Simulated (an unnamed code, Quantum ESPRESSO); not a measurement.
## GaN (Fm-3m): what a setting does to the phonons

Wanted: convergence of the phonon frequencies of GaN (Fm-3m).

Main program and level: Quantum ESPRESSO 7.5; DFT LDA, scalar-relativistic, plane waves, GBRV ultrasoft pseudopotentials.

## (1) Starting point

The structure is cubic, space group Fm-3m (No. 225). The conventional cell has a = 4.270 Å, b = 4.270 Å, c = 4.270 Å, α = 90.00°, β = 90.00°, γ = 90.00°. Ga has 6 N at 2.14 Å nearest. Nearest to N lie 6 Ga at 2.14 Å. Farther neighbours and most contacts between anions are not listed.

## (2) A probe with smearing

Before anything dear is run, a loose run with smearing shows whether this is a metal and how far the cell is from rest.

The input, probe.in:

```
 &control
    calculation='scf',
    prefix='x',
    outdir='./tmp',
    pseudo_dir='./pseudo',
    tprnfor=.true.,
    tstress=.true.,
    verbosity='high',
 /
 &system
    ibrav=0,
    nat=2,
    ntyp=2,
    ecutwfc=45.0,
    ecutrho=270.0,
    occupations='smearing',
    smearing='gaussian',
    degauss=0.01,
 /
 &electrons
    conv_thr=1.0d-07,
    mixing_beta=0.7,
    electron_maxstep=100,
 /
ATOMIC_SPECIES
 Ga     69.7230  Ga.upf
 N      14.0070  N.upf
CELL_PARAMETERS angstrom
    -2.135235000    0.000000000    2.135235000
     0.000000000    2.135235000    2.135235000
    -2.135235000    2.135235000    0.000000000
ATOMIC_POSITIONS crystal
 Ga     0.000000000   0.000000000   0.000000000
 N      0.500000000   0.500000000   0.500000000
K_POINTS automatic
 8 8 8 0 0 0
```

Launch:

```console
$ OMP_NUM_THREADS=1 mpirun -n 4 pw.x -nk 4 -in probe.in > probe.out
```

The log of the run:

```text
[banners, grids, parts of the stress and lines that vanish by symmetry left out]
Program PWSCF v.7.5
     Message from routine setup:
     using ibrav=0 with symmetry is DISCOURAGED, use correct ibrav instead
[...]
kinetic-energy cutoff     =      45.0000  Ry
     charge density cutoff     =     270.0000  Ry
     scf convergence threshold =      1.0E-07
[...]
Exchange-correlation= SLA  PZ   NOGX NOGC
                           (   1   1   0   0   0   0   0)
[...]
48 Sym. Ops., with inversion, found
[...]
(     0          1          0      )
                  (     0          0          1      )
[...]
(  0.0000000  1.0000000  0.0000000 )
                  ( -0.0000000 -0.0000000  1.0000000 )
[...]
(     1          0         -1      )
                  (     0          0         -1      )
[...]
( -0.0000000 -1.0000000 -0.0000000 )
[...]
(     0          1         -1      )
                  (     0          1          0      )
[...]
( -1.0000000  0.0000000  0.0000000 )
                  (  0.0000000  1.0000000 -0.0000000 )
[...]
number of k points=    29  Gaussian smearing, width (Ry)=  0.0100
[...]
End of self-consistent calculation
[...]
the Fermi energy is    13.8353 ev
!    total energy              =    -435.14803746 Ry
[...]
convergence has been achieved in   8 iterations
[...]
atom    1 type  1   force =    -0.00000000    0.00000000    0.00000000
     atom    2 type  2   force =     0.00000000    0.00000000    0.00000000
[...]
Total force =     0.000000     Total SCF correction =     0.000000
[...]
total   stress  (Ry/bohr**3)                   (kbar)     P=     -139.37
[...]
XML data file, charge density, pseudopotentials, collected wavefunctions

   JOB DONE.
```

The job ended after 1.9 s (4 MPI ranks of Arm Neoverse V2, shared host).

Numbers from this step:

```
volume per atom   : 9.735 Å³
pressure          : -13.94 GPa
gap on the k-mesh : 0.2136 eV
```

A gap of 0.21 eV on this mesh is too small to trust, so smearing is kept; the start stands at -14 GPa.

## (3) Relaxation

The harmonic expansion starts where the forces on the atoms vanish, and stress shifts the frequencies, so cell and atoms are relaxed with tight thresholds.

The input, relax.in:

```
 &control
    calculation='vc-relax',
    prefix='x',
    outdir='./tmp',
    pseudo_dir='./pseudo',
    tprnfor=.true.,
    tstress=.true.,
    forc_conv_thr=2.0d-05,
    etot_conv_thr=1.0d-07,
    nstep=40,
 /
 &system
    ibrav=0,
    nat=2,
    ntyp=2,
    ecutwfc=45.0,
    ecutrho=270.0,
    occupations='smearing',
    smearing='gaussian',
    degauss=0.002,
 /
 &electrons
    conv_thr=1.0d-11,
    mixing_beta=0.7,
    electron_maxstep=100,
 /
 &ions
 /
 &cell
    press_conv_thr=0.1,
 /
ATOMIC_SPECIES
 Ga     69.7230  Ga.upf
 N      14.0070  N.upf
CELL_PARAMETERS angstrom
    -2.135235000    0.000000000    2.135235000
     0.000000000    2.135235000    2.135235000
    -2.135235000    2.135235000    0.000000000
ATOMIC_POSITIONS crystal
 Ga     0.000000000   0.000000000   0.000000000
 N      0.500000000   0.500000000   0.500000000
K_POINTS automatic
 12 12 12 0 0 0
```

Launch:

```console
$ OMP_NUM_THREADS=1 mpirun -n 4 pw.x -nk 4 -in relax.in > relax.out
```

The log of the run:

```text
[banners, grids, parts of the stress and lines that vanish by symmetry left out]
[banner, memory and clock lines left out]
Program PWSCF v.7.5

[...]
kinetic-energy cutoff     =      45.0000  Ry
     charge density cutoff     =     270.0000  Ry
     scf convergence threshold =      1.0E-11
[...]
energy convergence thresh.=      1.0E-07
     force convergence thresh. =      2.0E-05
     press convergence thresh. =      1.0E-01
     Exchange-correlation= SLA  PZ   NOGX NOGC
                           (   1   1   0   0   0   0   0)
[...]
48 Sym. Ops., with inversion, found
[...]
number of k points=    72  Gaussian smearing, width (Ry)=  0.0020
[...]
End of self-consistent calculation
[...]
the Fermi energy is    13.7883 ev
!    total energy              =    -435.14815173 Ry
[...]
convergence has been achieved in  11 iterations
[...]
atom    1 type  1   force =     0.00000000   -0.00000000    0.00000000
     atom    2 type  2   force =    -0.00000000    0.00000000   -0.00000000
     Total force =     0.000000     Total SCF correction =     0.000000
[...]
total   stress  (Ry/bohr**3)                   (kbar)     P=     -136.41
[...]
number of bfgs steps    =   0
[...]
CELL_PARAMETERS (angstrom)
[...]
ATOMIC_POSITIONS (crystal)
Ga               0.0000000000        0.0000000000       -0.0000000000
N                0.5000000000        0.5000000000        0.5000000000
[...]
New effective cutoffs (rho, wfc):  281.44   47.13
[...]
End of self-consistent calculation
[...]
the Fermi energy is    15.3074 ev
!    total energy              =    -435.15191372 Ry
[...]
convergence has been achieved in   7 iterations
[...]
atom    1 type  1   force =    -0.00000000   -0.00000000   -0.00000000
     atom    2 type  2   force =     0.00000000    0.00000000    0.00000000
     Total force =     0.000000     Total SCF correction =     0.000000
[...]
total   stress  (Ry/bohr**3)                   (kbar)     P=       22.55
[...]
number of bfgs steps    =   1
[...]
CELL_PARAMETERS (angstrom)
[...]
ATOMIC_POSITIONS (crystal)
Ga               0.0000000000       -0.0000000000       -0.0000000000
N                0.5000000000        0.5000000000        0.5000000000
[...]
New effective cutoffs (rho, wfc):  279.63   46.83
[...]
End of self-consistent calculation
[...]
the Fermi energy is    15.0378 ev
!    total energy              =    -435.15199823 Ry
[...]
convergence has been achieved in   7 iterations
[...]
atom    1 type  1   force =     0.00000000    0.00000000    0.00000000
     atom    2 type  2   force =     0.00000000    0.00000000    0.00000000
     Total force =     0.000000     Total SCF correction =     0.000000
[...]
total   stress  (Ry/bohr**3)                   (kbar)     P=       -2.64
[...]
number of bfgs steps    =   2
[...]
CELL_PARAMETERS (angstrom)
[...]
ATOMIC_POSITIONS (crystal)
[...]
New effective cutoffs (rho, wfc):  279.82   46.86
[...]
End of self-consistent calculation
[...]
the Fermi energy is    15.0631 ev
!    total energy              =    -435.15199938 Ry
[...]
convergence has been achieved in   6 iterations
[...]
atom    1 type  1   force =    -0.00000000   -0.00000000    0.00000000
     atom    2 type  2   force =     0.00000000   -0.00000000    0.00000000
     Total force =     0.000000     Total SCF correction =     0.000000
[...]
total   stress  (Ry/bohr**3)                   (kbar)     P=       -0.05
[...]
number of bfgs steps    =   3
[...]
small trust_radius: resetting bfgs history
[...]
CELL_PARAMETERS (angstrom)
[...]
ATOMIC_POSITIONS (crystal)
[...]
New effective cutoffs (rho, wfc):  279.82   46.86
[...]
End of self-consistent calculation
[...]
the Fermi energy is    15.0636 ev
!    total energy              =    -435.15199938 Ry
[...]
convergence has been achieved in   4 iterations
[...]
atom    1 type  1   force =     0.00000000   -0.00000000    0.00000000
     atom    2 type  2   force =    -0.00000000   -0.00000000    0.00000000
     Total force =     0.000000     Total SCF correction =     0.000000
[...]
total   stress  (Ry/bohr**3)                   (kbar)     P=        0.03
[...]
bfgs converged in   5 scf cycles and   4 bfgs steps
[...]
End of BFGS Geometry Optimization
     Final enthalpy           =    -435.1519993810 Ry
     File ./tmp/x.bfgs deleted, as requested
[...]
CELL_PARAMETERS (angstrom)
[...]
ATOMIC_POSITIONS (crystal)
Ga               0.0000000000       -0.0000000000       -0.0000000000
N                0.5000000000        0.5000000000        0.5000000000
[...]
Final scf calculation at the relaxed structure.
[...]
kinetic-energy cutoff     =      45.0000  Ry
     charge density cutoff     =     270.0000  Ry
     scf convergence threshold =      1.0E-13
[...]
press convergence thresh. =      1.0E-01
     Exchange-correlation= SLA  PZ   NOGX NOGC
                           (   1   1   0   0   0   0   0)
[...]
48 Sym. Ops., with inversion, found
[...]
number of k points=    72  Gaussian smearing, width (Ry)=  0.0020
[...]
End of self-consistent calculation
[...]
the Fermi energy is    15.0641 ev
!    total energy              =    -435.15148475 Ry
[...]
convergence has been achieved in  12 iterations
[...]
atom    1 type  1   force =    -0.00000000    0.00000000   -0.00000000
     atom    2 type  2   force =     0.00000000   -0.00000000    0.00000000
     Total force =     0.000000     Total SCF correction =     0.000000
[...]
total   stress  (Ry/bohr**3)                   (kbar)     P=       -2.02
[...]
XML data file, charge density, pseudopotentials, collected wavefunctions
```

Elapsed: 14 s, on 4 MPI ranks.

The steps of the relaxation:

| step | energy less that of the first step (eV) | largest force (eV/Å) | pressure (GPa) | volume (Å³) |
| --- | --- | --- | --- | --- |
| 1 | 0.0000 | 0.0000 | -13.64 | 19.47 |
| 2 | -0.0512 | 0.0000 | 2.25 | 18.15 |
| 3 | -0.0523 | 0.0000 | -0.26 | 18.32 |
| 4 | -0.0523 | 0.0000 | -0.01 | 18.31 |
| 5 | -0.0523 | 0.0000 | 0.00 | 18.30 |
| 6 | -0.0453 | 0.0000 | -0.20 | 18.30 |

| conventional cell, symmetrised | before | after | change |
| --- | --- | --- | --- |
| a (Å) | 4.270 | 4.184 | -2.0 % |
| b (Å) | 4.270 | 4.184 | -2.0 % |
| c (Å) | 4.270 | 4.184 | -2.0 % |
| volume (Å³/atom) | 9.74 | 9.15 | -6.0 % |

The relaxed structure:

```cif
data_structure
_symmetry_space_group_name_H-M 'P 1'
_symmetry_Int_Tables_number 1
_cell_length_a 2.9582
_cell_length_b 2.9582
_cell_length_c 2.9582
_cell_angle_alpha 60.000
_cell_angle_beta 60.000
_cell_angle_gamma 60.000
_cell_volume 18.30
loop_
_atom_site_label
_atom_site_type_symbol
_atom_site_fract_x
_atom_site_fract_y
_atom_site_fract_z
_atom_site_occupancy
Ga1 Ga 0.00000 0.00000 0.00000 1
N2 N 0.50000 0.50000 0.50000 1
```

The last row of the table of steps is pw.x's closing run on a basis chosen anew for the final cell, so its energy can jump.

This step gave:

```
volume per atom   : 9.152 Å³
pressure          : -0.2020 GPa
gap on the k-mesh : 0.5731 eV
```

The volume changes by -6.0 % from the cell with which this run began.

## (4) Self-consistent run for the response

Perturbation theory inherits every error of the wavefunctions, so the threshold is set near the limit of the arithmetic. Smearing stays on, as the first look found no gap above 0.3 eV.

The input, scf.in:

```
 &control
    calculation='scf',
    prefix='x',
    outdir='./tmp',
    pseudo_dir='./pseudo',
    tprnfor=.true.,
    tstress=.true.,
 /
 &system
    ibrav=0,
    nat=2,
    ntyp=2,
    ecutwfc=45.0,
    ecutrho=270.0,
    occupations='smearing',
    smearing='gaussian',
    degauss=0.002,
 /
 &electrons
    conv_thr=1.0d-12,
    mixing_beta=0.7,
    electron_maxstep=100,
 /
ATOMIC_SPECIES
 Ga     69.7230  Ga.upf
 N      14.0070  N.upf
CELL_PARAMETERS angstrom
    -2.091751626    0.000000000    2.091751626
     0.000000000    2.091751626    2.091751626
    -2.091751626    2.091751626    0.000000000
ATOMIC_POSITIONS crystal
 Ga     0.000000000   0.000000000   0.000000000
 N      0.500000000   0.500000000   0.500000000
K_POINTS automatic
 12 12 12 0 0 0
```

Launch:

```console
$ OMP_NUM_THREADS=1 mpirun -n 4 pw.x -nk 4 -in scf.in > scf.out
```

The log of the run:

```text
[banners, grids, parts of the stress and lines that vanish by symmetry left out]
[banner, memory and clock lines left out]
Program PWSCF v.7.5

[...]
kinetic-energy cutoff     =      45.0000  Ry
     charge density cutoff     =     270.0000  Ry
     scf convergence threshold =      1.0E-12
[...]
Exchange-correlation= SLA  PZ   NOGX NOGC
                           (   1   1   0   0   0   0   0)
[...]
48 Sym. Ops., with inversion, found
[...]
number of k points=    72  Gaussian smearing, width (Ry)=  0.0020
[...]
End of self-consistent calculation
[...]
the Fermi energy is    15.0642 ev
!    total energy              =    -435.15148475 Ry
[...]
convergence has been achieved in  10 iterations
[...]
atom    1 type  1   force =    -0.00000000   -0.00000000    0.00000000
     atom    2 type  2   force =     0.00000000    0.00000000   -0.00000000
     Total force =     0.000000     Total SCF correction =     0.000000
[...]
total   stress  (Ry/bohr**3)                   (kbar)     P=       -1.98
[...]
XML data file, charge density, pseudopotentials, collected wavefunctions
```

The job ended after 3.6 s (4 MPI ranks; 14 s of CPU time).

Read from the output:

```
pressure : -0.1980 GPa
```

The cell stands at -0.20 GPa, close enough for phonons.

## (5) Zone-centre response

At q = 0 one unit cell holds all displacements; symmetry groups them into irreducible representations that are solved one by one. With smeared occupations no response to a homogeneous field can be asked.

The input, ph.in:

```
phonons
 &inputph
    prefix='x',
    outdir='./tmp',
    fildyn='g.dyn',
    tr2_ph=1.0d-18,
    alpha_mix(1)=0.4,
    nmix_ph=8,
 /
0.000000000 0.000000000 0.000000000
```

Launch:

```console
$ OMP_NUM_THREADS=1 mpirun -n 4 ph.x -nk 4 -in ph.in > ph.out
```

The log of the run:

```text
[banners, grids, parts of the stress and lines that vanish by symmetry left out]
[banner, memory and clock lines left out]
Program PHONON v.7.5

     ./tmp/x.save/

     IMPORTANT: XC functional enforced from input :
     Exchange-correlation= PZ
                           (   1   1   0   0   0   0   0)
     Any further DFT definition will be discarded
     Please, verify this is what you really want

     G-vector sticks info

     Reading collected, re-writing distributed wavefunctions in ./tmp/

     Number and degeneracy of irreps per q-point
       N         xq(1)         xq(2)         xq(3)   N irreps
       1   0.000000000   0.000000000   0.000000000       2
        3   3

     Calculation of q =    0.0000000   0.0000000   0.0000000

     phonons

     bravais-lattice index     =            0
     lattice parameter (alat)  =       5.5902  a.u.
     unit-cell volume          =     123.5256 (a.u.)^3
     number of atoms/cell      =            2
     number of atomic types    =            2
     kinetic-energy cut-off    =      45.0000  Ry
     charge density cut-off    =     270.0000  Ry
     convergence threshold     =      1.0E-18
     beta                      =       0.4000
     number of iterations used =            8
     Exchange-correlation= PZ
                           (   1   1   0   0   0   0   0)

     celldm(1)=    5.59016  celldm(2)=    0.00000  celldm(3)=    0.00000
     celldm(4)=    0.00000  celldm(5)=    0.00000  celldm(6)=    0.00000

     crystal axes: (cart. coord. in units of alat)
               a(1) = ( -0.7071  0.0000  0.7071 )
               a(2) = (  0.0000  0.7071  0.7071 )
               a(3) = ( -0.7071  0.7071  0.0000 )

     reciprocal axes: (cart. coord. in units 2 pi/alat)
               b(1) = ( -0.7071 -0.7071  0.7071 )
               b(2) = (  0.7071  0.7071  0.7071 )
               b(3) = ( -0.7071  0.7071 -0.7071 )

     Atoms inside the unit cell:

     Cartesian axes

     site n.  atom      mass           positions (alat units)
        1  Ga     69.7230   tau(    1) = (    0.00000    0.00000    0.00000  )
        2  N      14.0070   tau(    2) = (   -0.70711    0.70711    0.70711  )

     Computing dynamical matrix for
                    q = (   0.0000000   0.0000000   0.0000000 )

     49 Sym.Ops. (with q -> -q+G )

     G cutoff =  213.7234  (   9305 G-vectors)     FFT grid: ( 30, 30, 30)
     G cutoff =  142.4822  (   5029 G-vectors)  smooth grid: ( 24, 24, 24)

     number of k points=    72  Gaussian smearing, width (Ry)=  0.0020
                       cart. coord. in units 2pi/alat
        k(    1) = (   0.0000000   0.0000000   0.0000000), wk =   0.0011574
        k(    2) = (  -0.0589256   0.0589256  -0.0589256), wk =   0.0092593
        k(    3) = (  -0.1178511   0.1178511  -0.1178511), wk =   0.0092593
        [... further k-points left out ...]

     PseudoPot. # 1 for Ga read from file:
     ./pseudo/Ga.upf
     Pseudo is Ultrasoft + core correction, Zval = 19.0
     Using radial grid of  871 points,  6 beta functions with:
                l(1) =   0
                l(2) =   0
                l(3) =   1
                l(4) =   1
                l(5) =   2
                l(6) =   2
     Q(r) pseudized with  8 coefficients,  rinner =    1.250   1.250   1.250
                                                       1.250   1.250

     PseudoPot. # 2 for N  read from file:
     ./pseudo/N.upf
     Pseudo is Ultrasoft + core correction, Zval =  5.0
     Using radial grid of  729 points,  4 beta functions with:
                l(1) =   0
                l(2) =   0
                l(3) =   1
                l(4) =   1
     Q(r) pseudized with  8 coefficients,  rinner =    0.900   0.900   0.900

     Mode symmetry, O_h (m-3m)  point group:

     Atomic displacements:
     There are    2 irreducible representations

     Representation     1      3 modes -  To be done

     Representation     2      3 modes -  To be done

     Alpha used in Ewald sum =   2.6000

     Representation #   1 modes #   1   2   3

     Self-consistent Calculation
      thresh= 1.000E-02 alpha_mix =  0.400 |ddv_scf|^2 =  1.003E-06
      thresh= 1.001E-04 alpha_mix =  0.400 |ddv_scf|^2 =  1.335E-07
      thresh= 3.654E-05 alpha_mix =  0.400 |ddv_scf|^2 =  2.529E-10
      thresh= 1.590E-06 alpha_mix =  0.400 |ddv_scf|^2 =  4.520E-12
      thresh= 2.126E-07 alpha_mix =  0.400 |ddv_scf|^2 =  4.819E-13
      thresh= 6.942E-08 alpha_mix =  0.400 |ddv_scf|^2 =  5.358E-15
      thresh= 7.320E-09 alpha_mix =  0.400 |ddv_scf|^2 =  3.913E-17
      thresh= 6.255E-10 alpha_mix =  0.400 |ddv_scf|^2 =  7.768E-19

     End of self-consistent calculation

     Convergence has been achieved

     Representation #   2 modes #   4   5   6

     Self-consistent Calculation
      thresh= 1.000E-02 alpha_mix =  0.400 |ddv_scf|^2 =  3.508E-05
      thresh= 5.923E-04 alpha_mix =  0.400 |ddv_scf|^2 =  7.375E-06
      thresh= 2.716E-04 alpha_mix =  0.400 |ddv_scf|^2 =  5.990E-08
      thresh= 2.448E-05 alpha_mix =  0.400 |ddv_scf|^2 =  8.532E-10
      thresh= 2.921E-06 alpha_mix =  0.400 |ddv_scf|^2 =  4.334E-11
      thresh= 6.583E-07 alpha_mix =  0.400 |ddv_scf|^2 =  1.263E-12
      thresh= 1.124E-07 alpha_mix =  0.400 |ddv_scf|^2 =  1.232E-15
      thresh= 3.511E-09 alpha_mix =  0.400 |ddv_scf|^2 =  3.749E-16
      thresh= 1.936E-09 alpha_mix =  0.400 |ddv_scf|^2 =  5.413E-19

     End of self-consistent calculation

     Convergence has been achieved

     Number of q in the star =    1
     List of q in the star:
          1   0.000000000   0.000000000   0.000000000

     Diagonalizing the dynamical matrix

     q = (    0.000000000   0.000000000   0.000000000 )

 **************************************************************************
     freq (    1) =      -0.301970 [THz] =     -10.072636 [cm-1]
     freq (    2) =      -0.301970 [THz] =     -10.072636 [cm-1]
     freq (    3) =      -0.301970 [THz] =     -10.072636 [cm-1]
     freq (    4) =       7.835119 [THz] =     261.351440 [cm-1]
     freq (    5) =       7.835119 [THz] =     261.351440 [cm-1]
     freq (    6) =       7.835119 [THz] =     261.351440 [cm-1]
 **************************************************************************

     Mode symmetry, O_h (m-3m)  point group:

     freq (   1-   3) =        -10.1  [cm-1]   --> T_1u G_15  G_4- I
     freq (   4-   6) =        261.4  [cm-1]   --> T_1u G_15  G_4- I
```

The job ended after 47 s (4 MPI ranks; 3.1 min of CPU time).

Read from the output:

* largest acoustic frequency at the zone centre before the sum rule: -10.07 cm⁻¹
* highest optical zone-centre mode (no LO-TO term): 261.4 cm⁻¹
* lowest optical zone-centre mode: 261.4 cm⁻¹

Optical modes; normalised displacements of the dynamical-matrix file. Modes at Γ, with each element's share of the kinetic energy:

| mode | frequency (cm⁻¹) | symmetry | Ga % | N % |
| --- | --- | --- | --- | --- |
| 1 | 261.4 | T1u | 17 | 83 |
| 2 | 261.4 | T1u | 17 | 83 |
| 3 | 261.4 | T1u | 17 | 83 |

Displacements in mode 2 (261.4 cm⁻¹), the largest set to 1:
```
Ga1 -0.20  0.12  0.00
N2   1.00 -0.59  0.00
```

The acoustic modes at Γ come out as far as 10.1 cm⁻¹ from zero, where they should vanish, a sizeable error of basis and grid.

(Part 1 of 4 ends here.)

[Host names and launcher messages were left out of these logs when they were recorded.]

[Logs are printed without paths, hosts, clocks, repeated set-up lines and the standing remarks that a program may print on its own settings, such as how far it seeks lower states.]

[Hosts, paths, dates, database ids (printed as entryN), source tags and the programs' standing remarks are cut or masked in the printed files.]
